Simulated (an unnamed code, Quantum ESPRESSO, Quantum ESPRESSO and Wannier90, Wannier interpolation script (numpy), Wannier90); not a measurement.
# Tc: spin Hall conductivity from Wannier functions

How well does Tc turn a charge current into a spin current?

Calculated with Quantum ESPRESSO and Wannier90; PBE, plane waves, spinors with spin–orbit coupling; Wannier interpolation.

Most raw output is cut from this account.

### Step 1. The starting structure

Symmetry: P6_3/mmc, No. 194, hexagonal system. The conventional cell has a = 2.740 Å, b = 2.740 Å, c = 4.398 Å, α = 90.00°, β = 90.00°, γ = 120.00°. Tc has 12 Tc at 2.71 to 2.74 Å nearest.

The cell is taken from the Crystallography Open Database. 

### Step 2. SCF on spinors

Without spin–orbit coupling the spin Hall conductivity of a non-magnetic crystal vanishes, so the run uses two-component states. It also sets the energy scale for the windows of the Wannier step.

Contents of scf.in:

```
&control
  calculation = 'scf', prefix = 'w', outdir = './tmp', pseudo_dir = './pseudo'
/
&system
  ibrav = 0, nat = 2, ntyp = 1
  ecutwfc = 71
  occupations = 'smearing', smearing = 'fd', degauss = 0.003675
  nbnd = 55
  noncolin = .true., lspinorb = .true.
/
&electrons
  conv_thr = 1e-09, mixing_beta = 0.4, mixing_mode = 'plain', electron_maxstep = 100
/
CELL_PARAMETERS angstrom
 2.74000000 0.00000000 0.00000000
 -1.37000000 2.37290961 0.00000000
 0.00000000 0.00000000 4.39800000
ATOMIC_SPECIES
 Tc 1.0 Tc.upf
ATOMIC_POSITIONS crystal
 Tc 0.33333333 0.66666667 0.25000000
 Tc 0.66666667 0.33333333 0.75000000
K_POINTS automatic
 9 9 5 0 0 0
```

Run with:

```console
$ OMP_NUM_THREADS=1 mpirun -n 2 pw.x -nk 2 -in scf.in > scf.out
```

Wall time 60 s (2 MPI ranks of Arm Neoverse V1, shared host).

This step gave:

| Quantity | Value |
| --- | --- |
| Fermi energy | 22.71 eV |

The run, held to time reversal, converged; its Fermi energy lies at 22.71 eV on this program's zero.

### Step 3. States along a path

A path that lies mostly off the mesh serves as the test of the interpolation.

Contents of bands.in:

```
&control
  calculation = 'bands', prefix = 'w', outdir = './tmp', pseudo_dir = './pseudo', verbosity = 'low'
/
&system
  ibrav = 0, nat = 2, ntyp = 1
  ecutwfc = 71
  occupations = 'smearing', smearing = 'fd', degauss = 0.003675
  nbnd = 55
  noncolin = .true., lspinorb = .true.
/
&electrons
  conv_thr = 1e-09, mixing_beta = 0.4, mixing_mode = 'plain', electron_maxstep = 100, diago_full_acc = .true.
/
CELL_PARAMETERS angstrom
 2.74000000 0.00000000 0.00000000
 -1.37000000 2.37290961 0.00000000
 0.00000000 0.00000000 4.39800000
ATOMIC_SPECIES
 Tc 1.0 Tc.upf
ATOMIC_POSITIONS crystal
 Tc 0.33333333 0.66666667 0.25000000
 Tc 0.66666667 0.33333333 0.75000000
K_POINTS crystal_b
6
 0.00000000 0.00000000 0.00000000 10
 0.50000000 0.00000000 0.00000000 10
 0.33333333 0.33333333 0.00000000 10
 0.00000000 0.00000000 0.00000000 10
 0.00000000 0.00000000 0.50000000 10
 0.50000000 0.00000000 0.50000000 10
```

Run with:

```console
$ OMP_NUM_THREADS=1 mpirun -n 2 pw.x -nk 2 -in bands.in > bands.out
```

Elapsed: 67 s, on 2 MPI ranks; 2.2 min of CPU time.

### Step 4. States on the Wannier mesh

This interface needs every point of a uniform mesh, without symmetry, and many empty states for the outer window.

Contents of nscf.in:

```
&control
  calculation = 'nscf', prefix = 'w', outdir = './tmp', pseudo_dir = './pseudo', verbosity = 'low'
/
&system
  ibrav = 0, nat = 2, ntyp = 1
  ecutwfc = 71
  occupations = 'smearing', smearing = 'fd', degauss = 0.003675
  nbnd = 90
  noncolin = .true., lspinorb = .true.
  nosym = .true., noinv = .true.
/
&electrons
  conv_thr = 1e-09, mixing_beta = 0.4, mixing_mode = 'plain', electron_maxstep = 100, diago_full_acc = .true.
/
CELL_PARAMETERS angstrom
 2.74000000 0.00000000 0.00000000
 -1.37000000 2.37290961 0.00000000
 0.00000000 0.00000000 4.39800000
ATOMIC_SPECIES
 Tc 1.0 Tc.upf
ATOMIC_POSITIONS crystal
 Tc 0.33333333 0.66666667 0.25000000
 Tc 0.66666667 0.33333333 0.75000000
K_POINTS crystal
108
 0.0000000000 0.0000000000 0.0000000000 0.00925926
 0.0000000000 0.0000000000 0.3333333333 0.00925926
 0.0000000000 0.0000000000 0.6666666667 0.00925926
 ... (the rest of the uniform mesh)
```

Run with:

```console
$ OMP_NUM_THREADS=1 mpirun -n 2 pw.x -nk 2 -in nscf.in > nscf.out
```

Wall time 4.9 min (2 MPI ranks).

### Step 5. Overlaps, projections and spin matrices

Overlaps between neighbouring points give spreads and the position operator; the spin matrices serve the spin current.

Contents of pw2wan.in:

```
&inputpp
  outdir = './tmp', prefix = 'w', seedname = 'w'
  write_mmn = .true., write_amn = .true., write_spn = .true., spn_formatted = .true.
/
```

Run with:

```console
$ OMP_NUM_THREADS=1 mpirun -n 2 pw2wannier90.x -in pw2wan.in > pw2wannier90.out
```

Wall time 66 s (2 MPI ranks); 2.2 min of CPU time.

### Step 6. Wannier90

Wannier90 first disentangles the subspace, then fixes the gauge.

Contents of w.win:

```
num_wann = 36
num_bands = 74
exclude_bands = 1-16
dis_win_max = 66.72
dis_froz_max = 25.71
dis_num_iter = 200
dis_conv_tol = 1e-7
dis_mix_ratio = 0.8
num_iter = 200
conv_tol = 1e-6
conv_window = 4
num_print_cycles = 50
guiding_centres = true
spinors = true
spn_formatted = true
write_u_matrices = true
begin projections
f=0.333333,0.666667,0.250000:s;p;d
f=0.666667,0.333333,0.750000:s;p;d
end projections
begin unit_cell_cart
ang
 2.74000000 0.00000000 0.00000000
 -1.37000000 2.37290961 0.00000000
 0.00000000 0.00000000 4.39800000
end unit_cell_cart
begin atoms_frac
Tc 0.33333333 0.66666667 0.25000000
Tc 0.66666667 0.33333333 0.75000000
end atoms_frac
mp_grid = 6 6 3
begin kpoints
 0.0000000000 0.0000000000 0.0000000000
 0.0000000000 0.0000000000 0.3333333333
 0.0000000000 0.0000000000 0.6666666667
 ... (the rest of the uniform mesh)
end kpoints
```

Run with:

```console
$ OMP_NUM_THREADS=1 mpirun -n 2 wannier90.x w > wannier90.out
```

Wannier90's subspace iteration was stopped at its cap, which is common practice; the check of the interpolation is the first test of the model.

This step gave:

```
gauge-invariant spread : 30.78 Å²
diagonal spread        : 0.03304 Å²
off-diagonal spread    : 8.270 Å²
total spread           : 39.08 Å²
```

### Step 7. Check of the interpolation

Before any sum the model is held against the path.

Contents of w.win:

```
(the same file with)
geninterp = true
```

Run with:

```console
$ OMP_NUM_THREADS=1 postw90.x w > geninterp.out
```

Wannier model against the run's bands. Electronic bands along the path, in eV, zero at the Fermi level; # counts the bands kept:

```tsv
point	#11	#12	#13	#14	#15	#16	#17	#18
Γ	-1.04	-1.04	-0.80	-0.80	-0.25	-0.25	-0.13	-0.13
halfway	-1.23	-1.23	-0.62	-0.62	0.23	0.23	0.37	0.37
M	-1.01	-1.01	-0.59	-0.59	2.87	2.87	3.18	3.18
halfway	-1.46	-1.46	-0.47	-0.47	2.40	2.40	2.81	2.81
K	-1.94	-1.94	-0.12	-0.12	2.17	2.17	2.28	2.28
halfway	-1.47	-1.47	-0.48	-0.48	0.07	0.07	1.09	1.09
Γ	-1.04	-1.04	-0.80	-0.80	-0.25	-0.25	-0.13	-0.13
halfway	-1.36	-1.36	-1.16	-1.16	-0.06	-0.06	0.53	0.53
A	-1.83	-1.83	-1.69	-1.69	-1.67	-1.67	1.69	1.69
halfway	-1.51	-1.51	-0.49	-0.49	-0.46	-0.46	1.72	1.72
L	0.05	0.05	1.33	1.33	1.34	1.34	3.15	3.15
```

The same for DFT:

```tsv
point	#11	#12	#13	#14	#15	#16	#17	#18
Γ	-1.04	-1.04	-0.80	-0.80	-0.25	-0.25	-0.13	-0.13
M	-1.01	-1.01	-0.59	-0.59	2.87	2.87	3.18	3.18
K	-1.94	-1.94	-0.12	-0.12	2.17	2.17	2.28	2.28
Γ	-1.04	-1.04	-0.80	-0.80	-0.25	-0.25	-0.13	-0.13
A	-1.84	-1.84	-1.67	-1.67	-1.67	-1.67	1.75	1.75
L	0.05	0.05	1.34	1.34	1.34	1.34	3.12	3.12
```

Read from the output:

```
miss along the path near the Fermi energy, r.m.s.  : 0.0067 eV
miss along the path near the Fermi energy, largest : 0.0287 eV
```

### Step 8. Berry-phase sums

Now the model is summed over the zone. Several meshes show the convergence; the finer ones use the symmetry of the state to skip equivalent points.

A script takes Wannier90's subspace and gauge as they are, with no iterations of its own, and reads the exact spin matrices. Pairs of states closer than 0.02 eV are damped in the spin and orbital sums (the key broadening serves the optics alone). Meshes are rounded to multiples of the Wannier mesh, and the results are averaged over the point group, which imposes its zeros and equalities. The key l_leaves_out drops the listed p shells from the orbital operator. 

Contents of berry.in:

```
seed = w
model = wannier90
reduce_mesh = true
fermi_energy = 22.71373
temperature = 100
threads = 2
electrons = 14
meshes = 24 24 12  54 54 27  78 78 39
outer_window = 15.12 66.72
frozen_window = 15.12 25.71
l_leaves_out = 2 5  # p shells of the metals
broadening = 0.2
```

Run with:

```console
$ python berry.py berry.in
```

Run time: 53 s. Hardware: 2 threads; peak memory 0.49 GiB.

Counting electrons on the dense mesh moves the Fermi energy by -89 meV from the typed one; the mesh and smearing of the self-consistent run and the miss of the model all enter. All sums of the script use the moved value.

The model follows the run's bands within 1.5 eV of the Fermi energy to 6.7 meV r.m.s. and 29 meV at worst, inside the 50 and 400 meV that were set as limits.

On the meshes from coarse to fine the spin Hall component z:xy at 100 K reads -358, -224 and -94 (hbar/e) S/cm. The last step changes it by about 138 %, so the sum is not converged.

T = 100 K, mesh [78, 78, 39]. Table of spin Hall conductivity by shift of the Fermi energy, zero at the neutral filling; values in (hbar/e) S/cm:

```tsv
shift of the Fermi energy (eV)	z:xy	x:yz	y:zx
-1.50	-770	-973	-1014
-1.35	-728	-998	-1157
-1.20	-731	-766	-881
-1.05	-196	-636	-684
-0.95	288	-299	-228
-0.80	34	-426	-510
-0.65	-186	-312	-334
-0.50	-123	-374	-306
-0.35	-133	-255	-341
-0.20	-259	-258	-325
-0.05	-188	77.4	19.8
0.00	-94.2	-0.1	-84.5
0.05	-161	23.9	-107
0.20	-176	82.5	8.2
0.35	-96.6	157	186
0.50	-129	106	238
0.65	-132	61.4	232
0.80	-162	-75.5	77.5
0.95	-108	-61.6	57.6
1.05	-87.6	-52.8	48.1
1.20	-10.7	-26.4	53.6
1.35	81.9	62.8	71
1.50	96.5	74.3	18.4
```

### Step 9. Spin Hall conductivity by postw90

postw90 gives one component by its own formula, as a check of size and sign.

Contents of w.win:

```
(the same file with)
berry = true
berry_task = shc
shc_method = qiao
berry_kmesh = 18 18 9
shc_alpha = 1
shc_beta = 2
shc_gamma = 3
kubo_adpt_smr = false
kubo_smr_fixed_en_width = 0.02
fermi_energy_min = 21.7137
fermi_energy_max = 23.7137
fermi_energy_step = 0.1
```

Run with:

```console
$ OMP_NUM_THREADS=1 mpirun -n 2 postw90.x w > shc.out
```

T = 0 K, mesh [18, 18, 9]. Spin Hall conductivity, z:xy against shift of the Fermi energy, zero at the Fermi energy typed for the model:

```tsv
shift of the Fermi energy (eV)	spin Hall conductivity, z:xy ((hbar/e) S/cm)
-1.000	321
-0.900	-182
-0.800	-345
-0.700	-28.8
-0.600	-782
-0.500	-1639
-0.400	-263
-0.300	32.9
-0.200	207
-0.100	-40.5
0.000	-105
0.100	-129
0.200	-202
0.300	-219
0.400	-106
0.500	-142
0.600	-97.6
0.700	-172
0.800	-167
0.900	43.1
1.000	112
```

The scan is centred on the Fermi energy typed for the model. At zero temperature and on this coarse mesh it is a rough check: at zero shift it gives -105, and the dense sum at 100 K gave -94.2 for this component, at a Fermi energy moved by -89 meV.

### Step 10. Results

```
spin Hall conductivity z:xy (spin:current,field) at 100 K : -94 (hbar/e) S/cm
Wannier functions                                         : 36, miss along the path 6.7 meV r.m.s. near the Fermi energy
```

What this shows: The spin Hall conductivity z:xy is -94 (hbar/e) S/cm (in doubt, see below). In doubt: the spin Hall value (not converged in the mesh; on the coarsest mesh the averaging over the point group removed a part that isn't small against it). Only the intrinsic part is computed; wherever there are carriers, scattering adds side-jump and skew parts of either sign.

[Logs and program files are shortened in this print: banners, set-up blocks, solver, clock and traceback lines can be left out without a mark of their own.]

[Logs are printed without paths, hosts, clocks, repeated set-up lines and the standing remarks that a program may print on its own settings, such as how far it seeks lower states.]

[Hosts, paths, dates, database ids (printed as entryN), source tags and the programs' standing remarks are cut or masked in the printed files.]

[Where a cell is said to come from a database of computed structures, the database is the Materials Project.]

[Lattice constants of own cells that a recipe calls measured were typed without a cited source.]

[This study's Quantum ESPRESSO runs used version 7.5.]
